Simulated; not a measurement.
# Where V_O puts its levels in the gap of Ga2O3 (R-3c)

Charge states of V_O in Ga2O3 (R-3c), set against the band edges. Model: a cell of 80 host atoms with 1 O taken out.

Method: place-levels on PBEsol runs: charge-transition levels and formation energies with image-charge correction and potential alignment at the atomic sites; PAW set soft_1.

## 1. Set-up

The cell holds 79 atoms: 32 Ga and 47 O. Its edges and angles: a = 10.665 Å, b = 10.665 Å, c = 10.665 Å, α = 55.9°, β = 55.9°, γ = 55.9°. It derives from Ga2O3 (space group R-3c). Nearest the centre at fractional (0.625, 0.276, 0.474): Ga1 at 1.93 Å, Ga42 at 1.93 Å, Ga52 at 2.08 Å, Ga53 at 2.08 Å, O79 at 2.62 Å, O19 at 2.62 Å, O15 at 2.72 Å, O54 at 2.72 Å.

Coordinates:

```xyz
79
Lattice="5.0010 2.8873 8.9658 -5.0010 2.8873 8.9658 0.0000 -5.7747 8.9658" Properties=species:S:1:pos:R:3 pbc="T T T"
Ga    0.0000    0.0000   11.5084
Ga    0.0000    0.0000    8.6647
Ga    0.0000    0.0000    1.9403
Ga    0.0000    0.0000    4.7840
O     0.7571    1.5760    5.6036
O     0.9863   -1.4437    5.6036
O    -1.7434   -0.1323    5.6036
O    -0.7571   -1.5760    7.8451
O     1.7434    0.1323    7.8451
O    -0.9863    1.4437    7.8451
Ga    0.0000   -2.8873   15.9913
Ga    0.0000   -2.8873   13.1476
Ga    0.0000   -2.8873    6.4232
Ga    0.0000   -2.8873    9.2670
O     0.7571   -1.3114   10.0866
O     0.9863   -4.3310   10.0866
O    -1.7434   -3.0197   10.0866
O    -0.7571   -4.4633   12.3280
O     1.7434   -2.7550   12.3280
O    -0.9863   -1.4437   12.3280
Ga   -2.5005    1.4437   15.9913
Ga   -2.5005    1.4437   13.1476
Ga   -2.5005    1.4437    6.4232
Ga   -2.5005    1.4437    9.2670
O    -1.7434    3.0197   10.0866
O    -1.5142    0.0000   10.0866
O    -4.2439    1.3114   10.0866
O    -3.2576   -0.1323   12.3280
O    -0.7571    1.5760   12.3280
O    -3.4868    2.8873   12.3280
Ga   -2.5005   -1.4437   20.4742
Ga   -2.5005   -1.4437   17.6305
Ga   -2.5005   -1.4437   10.9061
Ga   -2.5005   -1.4437   13.7499
O    -1.7434    0.1323   14.5695
O    -1.5142   -2.8873   14.5695
O    -4.2439   -1.5760   14.5695
O    -3.2576   -3.0197   16.8109
O    -0.7571   -1.3114   16.8109
O    -3.4868    0.0000   16.8109
Ga    2.5005    1.4437   15.9913
Ga    2.5005    1.4437   13.1476
Ga    2.5005    1.4437    6.4232
Ga    2.5005    1.4437    9.2670
O     3.2576    3.0197   10.0866
O     3.4868    0.0000   10.0866
O     0.7571    1.3114   10.0866
O     4.2439    1.5760   12.3280
O     1.5142    2.8873   12.3280
Ga    2.5005   -1.4437   20.4742
Ga    2.5005   -1.4437   17.6305
Ga    2.5005   -1.4437   10.9061
Ga    2.5005   -1.4437   13.7499
O     3.2576    0.1323   14.5695
O     3.4868   -2.8873   14.5695
O     0.7571   -1.5760   14.5695
O     1.7434   -3.0197   16.8109
O     4.2439   -1.3114   16.8109
O     1.5142    0.0000   16.8109
Ga    0.0000    2.8873   20.4742
Ga    0.0000    2.8873   17.6305
Ga    0.0000    2.8873   10.9061
Ga    0.0000    2.8873   13.7499
O     0.7571    4.4633   14.5695
O     0.9863    1.4437   14.5695
O    -1.7434    2.7550   14.5695
O    -0.7571    1.3114   16.8109
O     1.7434    3.0197   16.8109
O    -0.9863    4.3310   16.8109
Ga    0.0000    0.0000   24.9572
Ga    0.0000    0.0000   22.1134
Ga    0.0000    0.0000   15.3891
Ga    0.0000    0.0000   18.2328
O     0.7571    1.5760   19.0524
O     0.9863   -1.4437   19.0524
O    -1.7434   -0.1323   19.0524
O    -0.7571   -1.5760   21.2938
O     1.7434    0.1323   21.2938
O    -0.9863    1.4437   21.2938
```

Screening for the image-charge correction: ε∞ = (4.48, 4.48, 4.34), ε0 = (13.08, 13.08, 18.82), from a response run on this crystal (DFPT, PBEsol) at that run's own cell.

The cell's shortest repeat is 10.0 Å.

## 2. The runs of each charge state

Levels follow from differences of total energies between charge states, each relaxed by itself.

Each atom starts 0.05 Å or so off its site in a random direction: a symmetric start keeps its symmetry, and would miss off-centre moves and Jahn–Teller distortions. Forces are taken at one point at (¼, ¼, ¼). The cell holds 1 electron more than the neutral one, with a uniform background that keeps it neutral on the whole. The electron count is odd, so at least one spin is unpaired; this run locks the moment at 1 μB.

The sampling was tested on the host first: at the k-points planned (1x1x1 shifted 0.25 0.25 0.25) its energy lies 0.008 eV an atom from the dense-mesh value, under the bound of 0.02 eV set for this test; that bounds the host's error, not the defect's.

One of the inputs; charge, spin and start change from state to state.

qm1_M1.relax/input.yaml reads:

```yaml
crystal:
  lattice:
    - [2.50051634, 1.4436738, 4.48291352]
    - [-2.50051634, 1.4436738, 4.48291352]
    - [0.0, -2.88734754, 4.48291354]
  atoms:
    - { symbol: Ga, position: [0.85572467, 0.85572467, 0.85572467] }
    - { symbol: Ga, position: [0.64427533, 0.64427533, 0.64427533] }
    - { symbol: Ga, position: [0.14427533, 0.14427533, 0.14427533] }
    - { symbol: Ga, position: [0.35572467, 0.35572467, 0.35572467] }
    - { symbol: O, position: [0.75, 0.4472156, 0.0527844] }
    - { symbol: O, position: [0.4472156, 0.0527844, 0.75] }
    - { symbol: O, position: [0.0527844, 0.75, 0.4472156] }
    - { symbol: O, position: [0.25, 0.5527844, 0.9472156] }
    - { symbol: O, position: [0.9472156, 0.25, 0.5527844] }
    - { symbol: O, position: [0.5527844, 0.9472156, 0.25] }
  supercell: [2, 2, 2]
  defects: [{ vacancy: 47 }]
total_charge: -1
basis:
  ecutwfc: 420
  xc_grid: 2
hamiltonian:
  xc: pbesol
  pseudopotentials: { kind: paw, paw: { folder: soft_1 }, xc_functional: pbe }
kpoints:
  mp_grid: { grid: [1, 1, 1], shift: [0.25, 0.25, 0.25] }
magnetization:
  spin_polarized: true
  initial_magnetization: 1
  spin_locking: { lock_magnetization: hard }
scf:
  occupations: { method: fixed }
  max_iter: 80
output:
  forces: true
  charged_corrections:
    epsilon: [4.48, 4.48, 4.34]
    static_epsilon: [13.08, 13.08, 18.82]
relax:
  f_tol: 0.02
  max_steps: 80
  random_displacement: { amplitude: 0.05, seed: 6901 }
checkpoint:
  write: "../qm1_M1.relax.run"
  compress: false
  write_wavefunctions: true
  write_every: 100000
```

Started as:

```sh
dft run input.yaml --threads 4 --pin off --max-ram 15073MiB --backend cpu --events-out ev --progress --plain --runs-dir out
```

The relaxed structure is kept and the sampling changed to a 2×2×2 shifted mesh.

The run of this state that the levels use, under PBEsol:

qm1_M1.point/input.yaml reads:

```yaml
crystal:
  checkpoint: "../qm1_M1.relax.run"
  host: checkpoint
total_charge: -1
basis:
  ecutwfc: 420
  xc_grid: 2
hamiltonian:
  xc: pbesol
  pseudopotentials: { kind: paw, paw: { folder: soft_1 }, xc_functional: pbe }
kpoints:
  mp_grid: { grid: [2, 2, 2], shift: [0.5, 0.5, 0.5] }
magnetization:
  spin_polarized: true
  initial_magnetization: 1
  spin_locking: { lock_magnetization: hard }
scf:
  occupations: { method: fermi_dirac, width: 0.01 }
  max_iter: 80
output:
  forces: true
  eigenvalues: true
  charged_corrections:
    epsilon: [4.48, 4.48, 4.34]
    static_epsilon: [13.08, 13.08, 18.82]
    defect_position: [0.625, 0.276392, 0.473608]
  eigenstates: { localisation: true }
  populations: true
  efg: {}
  band_densities: [{ bands: [v1, v1] }, { bands: [c1, c1] }]
  write_density: true
  write_potential: true
  volumetric_format: npy
  elf: true
checkpoint:
  read: "../qm1_M1.relax.run"
  write: "../qm1_M1.point.run"
  compress: false
  write_wavefunctions: false
  write_every: 100000
```

Relaxations under PBEsol at one point at (¼, ¼, ¼); times on 4 threads of Arm Neoverse V1, shared host:

| charge | moment (μB) | occupations | outcome | steps | largest displacement against the far atoms (Å) | time |
| --- | --- | --- | --- | --- | --- | --- |
| −1 | 1 | fixed | converged | 8 | 0.30 | 5.4 min |
| 0 | 0 | fixed | converged | 7 | 0.23 | 2.6 min |
| +1 | 1 | fixed | converged | 5 | 0.14 | 3.4 min |
| +2 | 0 | fixed | converged | 5 | 0.30 | 1.8 min |

Single points under PBEsol at a 2×2×2 shifted mesh; times on 4 threads of Arm Neoverse V1, shared host:

| charge | moment (μB) | occupations | outcome | time |
| --- | --- | --- | --- | --- |
| −1 | 1 | fermi-dirac | converged | 5.5 min |
| 0 | 0 | fermi-dirac | converged | 2.9 min |
| +1 | 1 | fermi-dirac | converged | 5.4 min |
| +2 | 0 | fermi-dirac | converged | 2.6 min |

Distances (Å) from the ideal centre to the nearest atoms after relaxation with PBEsol:

| charge | moment (μB) | 1. | 2. | 3. | 4. | 5. | 6. |
| --- | --- | --- | --- | --- | --- | --- | --- |
| −1 | 1 | Ga 1.64 | Ga 1.64 | Ga 2.19 | Ga 2.19 | O 2.56 | O 2.57 |
| 0 | 0 | Ga 1.71 | Ga 1.72 | Ga 2.17 | Ga 2.17 | O 2.56 | O 2.57 |
| +1 | 1 | Ga 2.06 | Ga 2.07 | Ga 2.20 | Ga 2.20 | O 2.55 | O 2.55 |
| +2 | 0 | Ga 2.22 | Ga 2.23 | Ga 2.24 | Ga 2.25 | O 2.53 | O 2.53 |

## 3. Placing the levels, PBEsol

A charged cell interacts with its images and the background, and its potential has another zero than the host's. place-levels removes the first by a point-charge model, screened by the static dielectric constant since the ions have relaxed around the charge, and the second by comparing potentials at atoms far from the defect.

The host is a run of the defect-free crystal in the same cutoffs, grids and k-points, so that basis and sampling errors cancel in part in the differences. The host is run in a cell of 10 atoms on a matching mesh. Its band edges are searched through the zone by a band path, so the gap is smaller than, or equal to, that on the mesh. Chemical potentials are energies per atom of O (O2 molecule), run with the same functional and cutoff.

levels.point.yaml reads:

```yaml
host:
  run: host.point.run
states: [qm1_M1.point.run, q0.point.run, qp1_M1.point.run, qp2.point.run]
geometry_from:
  qm1_M1.point.run: qm1_M1.relax.run
  q0.point.run: q0.relax.run
  qp1_M1.point.run: qp1_M1.relax.run
  qp2.point.run: qp2.relax.run
  host.point.run: host.relax.run
chemical_potentials:
  O:
    energy: -558.291301
    dataset: <sha256 of the dataset>
epsilon: [4.48, 4.48, 4.34]
static_epsilon: [13.08, 13.08, 18.82]
vertical:
  - { from: qm1_M1.point.run, to: qm1_M1.point_neutral.run }
  - { from: qp1_M1.point.run, to: qp1_M1.point_neutral.run }
  - { from: qp2.point.run, to: qp2.point_neutral.run }
```

Started as:

```sh
dft place-levels levels.point.yaml -- --threads 4 --pin off --max-ram 15073MiB
```

Numbers of over 12 decimals in the logs are rounded to 6 here.

The program printed:

```text
[... repeated set-up lines and file paths are left out, and long positions are rounded to six places ...]
(+2/+1) 2.295 eV above the valence edge, 0.404 eV under the conduction edge; not on the lower envelope
(+1/0) 2.030 eV above the valence edge, 0.669 eV under the conduction edge; not on the lower envelope
(0/-1) 2.698 eV above the valence edge (+3.960 eV without the band-filling correction), 0.000 eV under the conduction edge
(+2/0) 2.162 eV above the valence edge, 0.536 eV under the conduction edge: charges between them are lowest nowhere
formation energy of charge +2: +0.518 eV with the Fermi level at the valence edge
formation energy of charge +1: +2.813 eV with the Fermi level at the valence edge
formation energy of charge 0: +4.843 eV with the Fermi level at the valence edge
formation energy of charge -1: +7.541 eV with the Fermi level at the valence edge
vertical -1 to 0: no energy, since no alignment is typed
  the change from vertical[0].from (qm1_M1.point.run) to vertical[0].to (qm1_M1.point_neutral.run): by its potential at epsilon [4.48, 4.48, 4.34] it stands at 0.625 0.216 0.534, with an rms radius of about 5.3 Å (3.3 2.9 2.9 Å across the planes of the cell's [...]
vertical +1 to 0: no energy, since no alignment is typed
  the change from vertical[1].from (qp1_M1.point.run) to vertical[1].to (qp1_M1.point_neutral.run): by its potential at epsilon [4.48, 4.48, 4.34] it stands at 0.626 0.287 0.462, with an rms radius of about 3.0 Å (1.8 1.7 1.7 Å across the planes of the cell's [...]
vertical +2 to 0: no energy, since no alignment is typed
  the change from vertical[2].from (qp2.point.run) to vertical[2].to (qp2.point_neutral.run): by its potential at epsilon [4.48, 4.48, 4.34] it stands at 0.624 0.285 0.465, with an rms radius of about 3.2 Å (1.9 1.8 1.8 Å across the planes of the cell's [...]
  edges by pbesol, gap 2.698 eV; the host is sampled to repeats of 20.00 Å
  the defect's cells are sampled to repeats of 20.00 Å, like sampling
  charge +2: -146193.4307 eV with its correction of +0.317 eV, at epsilon [13.08, 13.08, 18.82], aligned at sites: -0.1474 eV, mean over 29 atomic sites at or beyond 5.00 Å from the host's site at [0.6250, 0.2765, 0.4735] by the defect at [0.6250, 0.2764, [...]
  charge +1: -146182.1844 eV with its correction of +0.017 eV, at epsilon [13.08, 13.08, 18.82], aligned at sites: -0.1364 eV, mean over 29 atomic sites at or beyond 5.00 Å from the host's site at [0.6250, 0.2765, 0.4735] by the defect at [0.6250, 0.2764, [...]
  charge 0: +0.023 eV for its dipole among its images, +0.000 omitted
  charge -1: -146158.2923 eV with its correction of +0.201 eV, at epsilon [13.08, 13.08, 18.82], aligned at sites: -0.0481 eV, mean over 29 atomic sites at or beyond 5.00 Å from the host's site at [0.6250, 0.2765, 0.4735] by the defect at [0.6250, 0.2764, [...]
  of states[3] (qp2.point.run): it parts from the run at its places by a charge that spreads by about 1.9 Å along one vector (1.4 Å or more is wide), by its potential at epsilon [4.48, 4.48, 4.34], taken for that of held ions (one typed too small widens it), [...]
  of states[2] (qp1_M1.point.run): it parts from the run at its places by a charge that spreads by about 1.8 Å along one vector (1.4 Å or more is wide), by its potential at epsilon [4.48, 4.48, 4.34], taken for that of held ions (one typed too small widens [...]
  of states[1] (q0.point.run): its displacements don't fall off away from the defect: farther atoms stand 0.011 Å off the host's places. [...]
  of states[0] (qm1_M1.point.run): how wide its charge is, is not read beside other atoms or cores, and a band state would take no correction. [...]
  of vertical[0].from (qm1_M1.point.run): its displacements don't fall off away from the defect: farther atoms stand 0.015 Å off the host's places. [...]
  of vertical[0].to (qm1_M1.point_neutral.run): its displacements don't fall off away from the defect: farther atoms stand 0.015 Å off the host's places. [...]
  of vertical[1].from (qp1_M1.point.run): its displacements don't fall off away from the defect: farther atoms stand 0.01 Å off the host's places. [...]
  of vertical[1].to (qp1_M1.point_neutral.run): its displacements don't fall off away from the defect: farther atoms stand 0.01 Å off the host's places. [...]
  of vertical[2].from (qp2.point.run): its displacements don't fall off away from the defect: farther atoms stand 0.019 Å off the host's places. [...]
  of vertical[2].to (qp2.point_neutral.run): its displacements don't fall off away from the defect: farther atoms stand 0.019 Å off the host's places. [...]
```

Elapsed: 0.56 s, on 4 threads of Arm Neoverse V1, shared host.

Under PBEsol the gap is 2.70 eV, (+2/+1) 2.29, (+1/0) 2.03, (0/−1) 2.70 (with band filling) eV; the steps are inverted, so the lowest state changes at (+2/0) 2.16 eV.

Levels between the charges placed, in eV above the valence top:

|  | gap (eV) | (+2/+1) | (+1/0) | (0/−1) |
| --- | --- | --- | --- | --- |
| PBEsol | 2.70 | 2.29 | 2.03 | 2.70 |

Corrections by state:

| charge | moment (μB) | image terms and alignment (eV) | band filling (eV) | ε used | over the lowest of its charge, as the program ranks them, band filling apart (eV) |
| --- | --- | --- | --- | --- | --- |
| +2 | 0.0 | 0.317 | - | principal values (13.08, 13.08, 18.82) | 0.000 |
| +1 | 1.0 | 0.017 | - | principal values (13.08, 13.08, 18.82) | 0.000 |
| 0 | 0.0 | 0.023 | - | - | 0.000 |
| −1 | 1.0 | 0.201 | -1.261 | principal values (13.08, 13.08, 18.82) | 0.000 |

The charged structures listed were also run neutral, and place-levels reads from each pair, by the potential or the spins, how wide the charge is by which they differ; that can be the carrier of either run.

| charge | rms radius (Å) | spread where it is widest against the cell (Å) | wide from (Å) | reading |
| --- | --- | --- | --- | --- |
| +2 | 3.2 | 1.93 | 1.43 | wide |
| +1 | 3.0 | 1.78 | 1.43 | wide |
| −1 | 5.3 | 3.31 | 1.43 | wide |

The neutral runs of these pairs need not share the spin of the lowest neutral state, and very wide values only mean spread over the cell.

From the program's caveats on the states, each cut to its opening words:

- charge +2: it parts from the run at its places by a charge that spreads by about 1.9 Å along one vector (1.4 Å or more is wide), by its potential at epsilon [4.48, 4.48, [...]
- charge +2: its displacements don't fall off away from the defect: farther atoms stand 0.019 Å off the host's places
- charge +1 (1 μB): it parts from the run at its places by a charge that spreads by about 1.8 Å along one vector (1.4 Å or more is wide), by its potential at epsilon [4.48, 4.48, [...]
- charge +1 (1 μB): the host's ions (past the first shell or, of a walk that freed a part, those that it held) aren't shown at rest: they stand up to 0.078 Å off their sites, 0.80 [...]
- charge +1 (1 μB): its displacements don't fall off away from the defect: farther atoms stand 0.01 Å off the host's places
- charge 0: its displacements don't fall off away from the defect: farther atoms stand 0.011 Å off the host's places
- charge −1 (1 μB): how wide its charge is, is not read beside other atoms or cores, and a band state would take no correction
- charge −1 (1 μB): a band-filling correction moves a carrier to the host's band edge, which changes its energy by -1.261 eV
- charge −1 (1 μB): the host's ions (past the first shell or, of a walk that freed a part, those that it held) aren't shown at rest: they stand up to 0.075 Å off their sites, 0.65 [...]
- charge −1 (1 μB): its displacements don't fall off away from the defect: farther atoms stand 0.015 Å off the host's places
- charge −1 (1 μB): its moments are held at its close (magnetization.spin_locking), by a field of 0.312 eV a Bohr magneton, and its energy and levels are of the state that this [...]

The host's formation energy from the elements is -1.922 eV per atom; it sets how far the chemical potentials can move.

Limit set by the element alone; other compounds of these elements are not counted. Chemical potentials from the elements' reference states: Ga 0.00 eV, O -3.20 eV. Formation energy by charge state (Ga-rich; gap 2.70 eV):

| charge | at valence top (eV) | at conduction bottom (eV) | correction included (eV) |
| --- | --- | --- | --- |
| +2 | -2.69 | 2.71 | 0.32 |
| +1 | -0.39 | 2.31 | 0.02 |
| 0 | 1.64 | 1.64 | 0.02 |
| −1 | 4.34 | 1.64 | -1.06 |

```json
{"Fermi level (eV)": "0.00", "lowest formation energy (eV)": "-2.69"}
{"Fermi level (eV)": "0.25", "lowest formation energy (eV)": "-2.20"}
{"Fermi level (eV)": "0.49", "lowest formation energy (eV)": "-1.71"}
{"Fermi level (eV)": "0.74", "lowest formation energy (eV)": "-1.22"}
{"Fermi level (eV)": "0.98", "lowest formation energy (eV)": "-0.72"}
{"Fermi level (eV)": "1.23", "lowest formation energy (eV)": "-0.23"}
{"Fermi level (eV)": "1.47", "lowest formation energy (eV)": "0.26"}
{"Fermi level (eV)": "1.72", "lowest formation energy (eV)": "0.75"}
{"Fermi level (eV)": "1.96", "lowest formation energy (eV)": "1.24"}
{"Fermi level (eV)": "2.21", "lowest formation energy (eV)": "1.64"}
{"Fermi level (eV)": "2.45", "lowest formation energy (eV)": "1.64"}
{"Fermi level (eV)": "2.70", "lowest formation energy (eV)": "1.64"}
```

Limit set by the element alone; other compounds of these elements are not counted. Chemical potentials from the elements' reference states: O 0.00 eV, Ga -4.81 eV. Formation energy by charge state (O-rich; gap 2.70 eV):

| charge | at valence top (eV) | at conduction bottom (eV) | correction included (eV) |
| --- | --- | --- | --- |
| +2 | 0.52 | 5.91 | 0.32 |
| +1 | 2.81 | 5.51 | 0.02 |
| 0 | 4.84 | 4.84 | 0.02 |
| −1 | 7.54 | 4.84 | -1.06 |

(Fermi level (eV), lowest formation energy (eV)): (0.00, 0.52), (0.25, 1.01), (0.49, 1.50), (0.74, 1.99), (0.98, 2.48), (1.23, 2.97), (1.47, 3.46), (1.72, 3.95), (1.96, 4.44), (2.21, 4.84), (2.45, 4.84), (2.70, 4.84)

(Continued in part 2 of 2.)

[Logs are printed without paths, hosts, clocks, repeated set-up lines and the standing remarks that a program may print on its own settings, such as how far it seeks lower states.]

[Hosts, paths, dates, database ids (printed as entryN), source tags and the programs' standing remarks are cut or masked in the printed files.]

[Where a table of states has a column of steps, it counts the stored structures, which are thinned; the runs took as many ionic steps or more.]

[A defect's name tells the site on which it was built; relaxed atoms can leave that site.]

[For some hosts the program warned that the k-mesh of the response run may be too coarse for force constants and the static dielectric constant; such warnings are not shown here.]
